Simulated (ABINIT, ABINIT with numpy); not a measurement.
# KF (Carobbiite): electron–phonon self-energy of the band edges in ABINIT, part 2 of 2

Aim: the zero-point and thermal shift of the gap of KF (Carobbiite) in non-adiabatic Allen–Heine–Cardona theory.

ABINIT 10.8.3; DFT LDA, scalar-relativistic, plane waves, PseudoDojo norm-conserving pseudopotentials.

So far. Step 7 (Self-energy, k-mesh 8×8×8, fine mesh 8×8×8): On the mass shell the zero-point shift moves by +293 meV from the mesh before. Step 8 (The electron–phonon self-energy, k-mesh 16×16×16, fine …): On the mass shell the zero-point shift moves by +91 meV from the mesh before. The relaxed cell has a = 5.158 Å (conventional setting).

### 9. Self-energy, k-mesh 24×24×24, fine mesh 24×24×24

A denser mesh for the sum, with the potentials interpolated from the coarse one.

Input file eph_q24.abi:

```
# electron-phonon self-energy
optdriver 7
eph_task 4
getddb_filepath "merged_DDB"
getdvdb_filepath "merged_DVDB"
getwfk_filepath "nscf24_18o_WFK"
getpot_filepath "gso_POT"
ddb_ngqpt 4 4 4
eph_ngqpt_fine 24 24 24
eph_stern 1
eph_intmeth 1
zcut 0.01 eV
tmesh 0.0 100.0 9
gw_qprange 0
symsigma 1
eph_frohl_ntheta 12
nfreqsp 241
freqspmax 2.4 eV
prtphdos 0
mixprec 1
boxcutmin 1.1
tolwfr 1.0d-14

# basis, mesh and filling
ecut 42.0
ngkpt 24 24 24
nshiftk 1
shiftk 0.0 0.0 0.0
istwfk *1
occopt 1
nband 18
nstep 100
diemac 9.0
prtebands 0
prtgsr 0

# cell and atoms
acell 6.892769031 6.892769031 6.892769031
rprim 
    -0.7071067812 0.0 0.7071067812
    0.0 0.7071067812 0.7071067812
    -0.7071067812 0.7071067812 0.0
ntypat 2
znucl 19 9
natom 2
typat 1 2
xred 
    0.0 0.0 0.0
    0.5 0.5 0.5
pp_dirpath "./pseudo"
pseudos "K.upf, F.upf"
```

Started as:

```console
> OMP_NUM_THREADS=1 mpirun -n 4 abinit eph_q24.abi > eph_q24.log
```

Numbers of over 12 decimals in the logs are rounded to 6 here.

Output:

```text
- input  file    -> eph_q24.abi
- output file    -> eph_q24.abo
- root for input  files -> eph_q24i
- root for output files -> eph_q24o

 Symmetries : space group Fm -3 m (#225); Bravais cF (face-center cubic)
================================================================================
 Values of the parameters that define the memory need of the present run
     intxc =       0    ionmov =       0      iscf =       7    lmnmax =       6
     lnmax =       6     mgfft =      24  mpssoang =       3    mqgrid =    3001
[...]
tolwfr      1.00000000E-14
            tmesh      0.00000000E+00  1.00000000E+02  9.00000000E+00
            typat      1  2
           xangst      0.0000000000E+00  0.0000000000E+00  0.0000000000E+00
[...]
xcart      0.0000000000E+00  0.0000000000E+00  0.0000000000E+00
                      -4.8739237231E+00  4.8739237231E+00  4.8739237231E+00
             xred      0.0000000000E+00  0.0000000000E+00  0.0000000000E+00
                       5.0000000000E-01  5.0000000000E-01  5.0000000000E-01
             zcut      3.67493222E-04 Hartree
            znucl       19.00000    9.00000

================================================================================
```

The job ended after 66 s (4 MPI ranks of Arm Neoverse V1, shared host; peak memory 0.28 GiB; 4.4 min of CPU time).

Bands 1 to 8 are filled; E_QP and Z are left blank where the level sits near a pole and the linearised equation fails. Self energy, by row:

```csv
T (K),k1,k2,k3,band,E_KS (eV),E_QP (eV),E_QP - E_KS (eV),Re Sigma(E_KS) (eV),Im Sigma(E_KS) (eV),Z,Fan-Migdal (eV),Debye-Waller (eV)
0,0,0,0,6,0.335,-,-,0.418,-0.043,-,-9.746,10.16
0,0,0,0,7,0.335,-,-,0.418,-0.043,-,-9.746,10.16
0,0,0,0,8,0.335,-,-,0.418,-0.043,-,-9.746,10.16
0,0,0,0,9,6.731,6.607,-0.124,-0.184,-0.005,0.674,-0.469,0.284
300,0,0,0,6,0.335,-,-,0.611,-0.195,-,-31.09,31.7
300,0,0,0,7,0.335,-,-,0.611,-0.195,-,-31.09,31.7
300,0,0,0,8,0.335,-,-,0.611,-0.195,-,-31.09,31.7
300,0,0,0,9,6.731,-,-,-0.302,-0.03,-,-1.418,1.116
600,0,0,0,6,0.335,-,-,0.955,-0.515,-,-60.28,61.24
600,0,0,0,7,0.335,-,-,0.955,-0.515,-,-60.28,61.24
600,0,0,0,8,0.335,-,-,0.955,-0.515,-,-60.28,61.24
600,0,0,0,9,6.731,-,-,-0.538,-0.086,-,-2.723,2.185
```

Non-adiabatic Allen-Heine-Cardona theory, fixed cell. The shift of the fundamental gap, on the mass shell by temperature:

```csv
temperature (K),"shift of the fundamental gap, on the mass shell (meV)"
0,-602
100,-626
200,-745
300,-913
400,-1099
500,-1294
600,-1493
700,-1695
800,-1898
```

On the mass shell the zero-point shift moves by +12 meV from the mesh before.

### 10. Bands for the sum, k-mesh 32×32×32

Against step 5, at the same geometry, the k-mesh changes.

Input file nscf32_18.abi:

```
# bands on the mesh of the sum
iscf -2
getden_filepath "gso_DEN"
tolwfr 1.0d-16
nbdbuf 4
prtwf 1

# basis, mesh and filling
ecut 42.0
ngkpt 32 32 32
nshiftk 1
shiftk 0.0 0.0 0.0
istwfk *1
occopt 1
nband 22
nstep 100
diemac 9.0
prtebands 0
prtgsr 0

# cell and atoms
acell 6.892769031 6.892769031 6.892769031
rprim 
    -0.7071067812 0.0 0.7071067812
    0.0 0.7071067812 0.7071067812
    -0.7071067812 0.7071067812 0.0
ntypat 2
znucl 19 9
natom 2
typat 1 2
xred 
    0.0 0.0 0.0
    0.5 0.5 0.5
pp_dirpath "./pseudo"
pseudos "K.upf, F.upf"
```

The mesh is denser.

Started as:

```console
> OMP_NUM_THREADS=1 mpirun -n 4 abinit nscf32_18.abi > nscf32_18.log
```

Output:

```text
- input  file    -> nscf32_18.abi
- output file    -> nscf32_18.abo
- root for input  files -> nscf32_18i
- root for output files -> nscf32_18o

 Symmetries : space group Fm -3 m (#225); Bravais cF (face-center cubic)
================================================================================
 Values of the parameters that define the memory need of the present run
     intxc =       0    ionmov =       0      iscf =      -2    lmnmax =       6
     lnmax =       6     mgfft =      45  mpssoang =       3    mqgrid =    3001
[...]
[...]
                       outvars : Printing only first  50 k-points.
           xangst      0.0000000000E+00  0.0000000000E+00  0.0000000000E+00
[...]
xcart      0.0000000000E+00  0.0000000000E+00  0.0000000000E+00
                      -4.8739237231E+00  4.8739237231E+00  4.8739237231E+00
             xred      0.0000000000E+00  0.0000000000E+00  0.0000000000E+00
                       5.0000000000E-01  5.0000000000E-01  5.0000000000E-01
            znucl       19.00000    9.00000

================================================================================
```

The job ended after 7.9 min (4 MPI ranks; peak memory 0.3 GiB; 32 min of CPU time).

### 11. The electron–phonon self-energy, k-mesh 32×32×32, fine mesh 32×32×32

A denser mesh for the sum, with the potentials interpolated from the coarse one.

eph_q32.abi, as its differences from eph_q24.abi of step 9:

```diff
@@ -5,6 +5,6 @@
 getdvdb_filepath "merged_DVDB"
-getwfk_filepath "nscf24_18o_WFK"
+getwfk_filepath "nscf32_18o_WFK"
 getpot_filepath "gso_POT"
 ddb_ngqpt 4 4 4
-eph_ngqpt_fine 24 24 24
+eph_ngqpt_fine 32 32 32
 eph_stern 1
@@ -25,3 +25,3 @@
 ecut 42.0
-ngkpt 24 24 24
+ngkpt 32 32 32
 nshiftk 1
```

Started as:

```console
> OMP_NUM_THREADS=1 mpirun -n 4 abinit eph_q32.abi > eph_q32.log
```

Output:

```text
- input  file    -> eph_q32.abi
- output file    -> eph_q32.abo
- root for input  files -> eph_q32i
- root for output files -> eph_q32o

 Symmetries : space group Fm -3 m (#225); Bravais cF (face-center cubic)
================================================================================
 Values of the parameters that define the memory need of the present run
     intxc =       0    ionmov =       0      iscf =       7    lmnmax =       6
     lnmax =       6     mgfft =      24  mpssoang =       3    mqgrid =    3001
[...]
tolwfr      1.00000000E-14
            tmesh      0.00000000E+00  1.00000000E+02  9.00000000E+00
            typat      1  2
           xangst      0.0000000000E+00  0.0000000000E+00  0.0000000000E+00
[...]
xcart      0.0000000000E+00  0.0000000000E+00  0.0000000000E+00
                      -4.8739237231E+00  4.8739237231E+00  4.8739237231E+00
             xred      0.0000000000E+00  0.0000000000E+00  0.0000000000E+00
                       5.0000000000E-01  5.0000000000E-01  5.0000000000E-01
             zcut      3.67493222E-04 Hartree
            znucl       19.00000    9.00000

================================================================================
```

It took 2.2 min on 4 MPI ranks; peak memory 0.49 GiB.

Bands 1 to 8 are filled; E_QP and Z are left blank where the level sits near a pole and the linearised equation fails. Self energy, by row:

```csv
T (K),k1,k2,k3,band,E_KS (eV),E_QP (eV),E_QP - E_KS (eV),Re Sigma(E_KS) (eV),Im Sigma(E_KS) (eV),Z,Fan-Migdal (eV),Debye-Waller (eV)
0,0,0,0,6,0.335,-,-,0.418,-0.046,-,-9.749,10.17
0,0,0,0,7,0.335,-,-,0.418,-0.046,-,-9.749,10.17
0,0,0,0,8,0.335,-,-,0.418,-0.046,-,-9.749,10.17
0,0,0,0,9,6.731,6.624,-0.106,-0.181,-0.007,0.587,-0.466,0.285
300,0,0,0,6,0.335,-,-,0.608,-0.203,-,-31.32,31.93
300,0,0,0,7,0.335,-,-,0.608,-0.203,-,-31.32,31.93
300,0,0,0,8,0.335,-,-,0.608,-0.203,-,-31.32,31.93
300,0,0,0,9,6.731,-,-,-0.252,-0.059,-,-1.377,1.125
600,0,0,0,6,0.335,-,-,0.944,-0.532,-,-60.75,61.69
600,0,0,0,7,0.335,-,-,0.944,-0.532,-,-60.75,61.69
600,0,0,0,8,0.335,-,-,0.944,-0.532,-,-60.75,61.69
600,0,0,0,9,6.731,-,-,-0.381,-0.175,-,-2.584,2.203
```

Non-adiabatic Allen-Heine-Cardona theory, fixed cell. The shift of the fundamental gap, on the mass shell by temperature:

```csv
temperature (K),"shift of the fundamental gap, on the mass shell (meV)"
0,-599
100,-622
200,-722
300,-860
400,-1010
500,-1166
600,-1325
700,-1486
800,-1648
```

On the mass shell the zero-point shift moves by +3 meV from the mesh before.

### 12. Self-energy on 32×32×32, no Fröhlich term, k-mesh 32×32×32, fine mesh 32×32×32

eph_q32-nofrohl.abi, as its differences from eph_q32.abi of step 11:

```diff
@@ -15,3 +15,3 @@
 symsigma 1
-eph_frohl_ntheta 12
+eph_frohl_ntheta 0
 nfreqsp 241
```

Started as:

```console
> OMP_NUM_THREADS=1 mpirun -n 4 abinit eph_q32-nofrohl.abi > eph_q32-nofrohl.log
```

Output:

```text
- input  file    -> eph_q32-nofrohl.abi
- output file    -> eph_q32-nofrohl.abo
- root for input  files -> eph_q32-nofrohli
- root for output files -> eph_q32-nofrohlo

 Symmetries : space group Fm -3 m (#225); Bravais cF (face-center cubic)
================================================================================
 Values of the parameters that define the memory need of the present run
     intxc =       0    ionmov =       0      iscf =       7    lmnmax =       6
     lnmax =       6     mgfft =      24  mpssoang =       3    mqgrid =    3001
[...]
tolwfr      1.00000000E-14
            tmesh      0.00000000E+00  1.00000000E+02  9.00000000E+00
            typat      1  2
           xangst      0.0000000000E+00  0.0000000000E+00  0.0000000000E+00
[...]
xcart      0.0000000000E+00  0.0000000000E+00  0.0000000000E+00
                      -4.8739237231E+00  4.8739237231E+00  4.8739237231E+00
             xred      0.0000000000E+00  0.0000000000E+00  0.0000000000E+00
                       5.0000000000E-01  5.0000000000E-01  5.0000000000E-01
             zcut      3.67493222E-04 Hartree
            znucl       19.00000    9.00000

================================================================================
```

Elapsed: 2.2 min, on 4 MPI ranks; peak memory 0.49 GiB; 9 min of CPU time.

This step gave:

```
zero-point shift, linearised       : -145 meV
zero-point shift on the mass shell : -499 meV
valence shift                      : 368 meV, on the mass shell, 0 K
conduction shift                   : -131 meV, on the mass shell, 0 K
gap shift at 300 K                 : -759 meV
```

Bands 1 to 8 are filled; E_QP and Z are left blank where the level sits near a pole and the linearised equation fails. Self energy, by row:

```csv
T (K),k1,k2,k3,band,E_KS (eV),E_QP (eV),E_QP - E_KS (eV),Re Sigma(E_KS) (eV),Im Sigma(E_KS) (eV),Z,Fan-Migdal (eV),Debye-Waller (eV)
0,0,0,0,6,0.335,-,-,0.368,-0.046,-,-9.8,10.17
0,0,0,0,7,0.335,-,-,0.368,-0.046,-,-9.8,10.17
0,0,0,0,8,0.335,-,-,0.368,-0.046,-,-9.8,10.17
0,0,0,0,9,6.731,6.654,-0.077,-0.131,-0.007,0.587,-0.416,0.285
300,0,0,0,6,0.335,-,-,0.557,-0.203,-,-31.37,31.93
300,0,0,0,7,0.335,-,-,0.557,-0.203,-,-31.37,31.93
300,0,0,0,8,0.335,-,-,0.557,-0.203,-,-31.37,31.93
300,0,0,0,9,6.731,-,-,-0.202,-0.059,-,-1.327,1.125
600,0,0,0,6,0.335,-,-,0.894,-0.532,-,-60.8,61.69
600,0,0,0,7,0.335,-,-,0.894,-0.532,-,-60.8,61.69
600,0,0,0,8,0.335,-,-,0.894,-0.532,-,-60.8,61.69
600,0,0,0,9,6.731,-,-,-0.331,-0.175,-,-2.534,2.203
```

Non-adiabatic Allen-Heine-Cardona theory, fixed cell. Table of shift of the fundamental gap, on the mass shell by temperature:

```csv
temperature (K),"shift of the fundamental gap, on the mass shell (meV)"
0,-499
100,-522
200,-622
300,-759
400,-909
500,-1066
600,-1225
700,-1386
800,-1548
```

This run: without the analytic Froehlich term at the zone centre.

Side by side:

```csv
quantity,this run,reference run on the same mesh,difference
zero-point shift on the mass shell (meV),-499,-599,100
"valence shift (meV, on the mass shell, 0 K)",368,418,-50
"conduction shift (meV, on the mass shell, 0 K)",-131,-181,50
gap shift at 300 K (meV),-759,-860,101
```

The two runs differ clearly in the conduction shift: -131 meV, on the mass shell, 0 K against -181 meV, on the mass shell, 0 K.

### 13. Convergence with the mesh

This step: DFT LDA, scalar-relativistic, plane waves, PseudoDojo norm-conserving pseudopotentials (ABINIT with numpy post-processing).

Hardware: a CPU of Arm Neoverse V1, shared host.

Fundamental gap on each mesh; potentials interpolated from the coarse mesh. Series, by row:

```csv
mesh of the sum,Kohn-Sham gap (eV),"zero-point shift, linearised quasiparticle equation (meV)",zero-point shift on the mass shell (meV),the same without the Froehlich term at the zone centre (meV),shift at 300 K on the mass shell (meV),CPU time with the phonons (s)
4x4x4,6.396,-690,-998,-190,-1227,17300
8x8x8,6.396,-392,-705,-301,-967,17370
16x16x16,6.396,-254,-614,-413,-897,17694
24x24x24,6.396,-207,-602,-467,-913,18440
32x32x32,6.396,-184,-599,-499,-860,19687
```

### 14. Self-energy on 4×4×4, another DDB mesh typed

In this try the input is made faulty on purpose, to show what that does.

This step: DFT LDA, scalar-relativistic, plane waves, PseudoDojo norm-conserving pseudopotentials (ABINIT 10.8.3).

eph_q4-badq.abi, as its differences from eph_q32-nofrohl.abi of step 12:

```diff
@@ -5,6 +5,6 @@
 getdvdb_filepath "merged_DVDB"
-getwfk_filepath "nscf32_18o_WFK"
+getwfk_filepath "nscf4_18o_WFK"
 getpot_filepath "gso_POT"
-ddb_ngqpt 4 4 4
-eph_ngqpt_fine 32 32 32
+ddb_ngqpt 5 5 5
+eph_ngqpt_fine 4 4 4
 eph_stern 1
@@ -15,3 +15,3 @@
 symsigma 1
-eph_frohl_ntheta 0
+eph_frohl_ntheta 12
 nfreqsp 241
@@ -25,3 +25,3 @@
 ecut 42.0
-ngkpt 32 32 32
+ngkpt 4 4 4
 nshiftk 1
```

Started as:

```console
> OMP_NUM_THREADS=1 mpirun -n 4 abinit eph_q4-badq.abi > eph_q4-badq.log
```

Output:

```text
- input  file    -> eph_q4-badq.abi
- output file    -> eph_q4-badq.abo
- root for input  files -> eph_q4-badqi
- root for output files -> eph_q4-badqo

 Symmetries : space group Fm -3 m (#225); Bravais cF (face-center cubic)
================================================================================
 Values of the parameters that define the memory need of the present run
     intxc =       0    ionmov =       0      iscf =       7    lmnmax =       6
     lnmax =       6     mgfft =      24  mpssoang =       3    mqgrid =    3001
     natom =       2  nloc_mem =       1    nspden =       1   nspinor =       1
    nsppol =       1      nsym =      48    n1xccc =    2501    ntypat =       2
    occopt =       1   xclevel =       1
-    mband =          18        mffmem =           1         mkmem =           2
       mpw =        3028          nfft =       13824          nkpt =           8
================================================================================
================================================================================

[... the launcher's abort block is cut here ...]
```

Run time: 0.77 s. Hardware: 4 MPI ranks; peak memory 0.06 GiB.

The input was rejected at the start.

The program's message: “Information is missing in the DDB file. The dynamical matrix with iqpt= 2 cannot be built, since no block with qpt: 2.000000E-01 0.000000E+00 0.000000E+00 has been found. Action: add the required bloc …”

The change that led to it: ddb_ngqpt = [5, 5, 5].

### 15. Outcome

```json
{
  "Kohn–Sham gap": "6.40 eV",
  "zero-point shift of the gap, 4×4×4 wavevectors": "-998 meV on the mass shell, -690 meV linearised",
  "zero-point shift of the gap, 8×8×8 wavevectors": "-705 meV on the mass shell, -392 meV linearised",
  "zero-point shift of the gap, 16×16×16 wavevectors": "-614 meV on the mass shell, -254 meV linearised",
  "zero-point shift of the gap, 24×24×24 wavevectors": "-602 meV on the mass shell, -207 meV linearised",
  "zero-point shift of the gap, 32×32×32 wavevectors": "-599 meV on the mass shell, -184 meV linearised",
  "shift at 300 K, densest mesh": "-860 meV"
}
```

Zero-point motion shifts the gap of KF (Carobbiite) by -599 meV on the densest mesh, 9 % of the Kohn–Sham gap, and heating to 300 K adds -261 meV. The cell is of space group Fm-3m. On the densest mesh the valence top moves by +418 meV and the conduction bottom by -181 meV at 0 K. The last refinement of the mesh changed the shift by +3 meV, which is small against the shift. A quasiparticle weight far from one shows that the linearised equation is unreliable here; the on-shell value is the steadier one. The Fröhlich pole makes the plain sum converge as a + b/N at large N. The last two meshes, N = 24 and 32, extrapolate to a = -595 meV, against -599 meV with the analytic term on the densest mesh; coarser meshes do not yet follow the law. Without the analytic Fröhlich term at the zone centre the densest mesh gives -499 meV against -599 meV with it. The difference is the size of the analytic term on this mesh. Thermal expansion and anharmonic terms are left out, and cutoffs and meshes are modest. On the mass shell means the self-energy taken at the Kohn–Sham level; linearised means that value times the weight Z.

[Launcher and loader lines and one remark on files are left out of these logs.]

[Logs are printed without paths, hosts, clocks, repeated set-up lines and the standing remarks that a program may print on its own settings, such as how far it seeks lower states.]

[Hosts, paths, dates, database ids (printed as entryN), source tags and the programs' standing remarks are cut or masked in the printed files.]
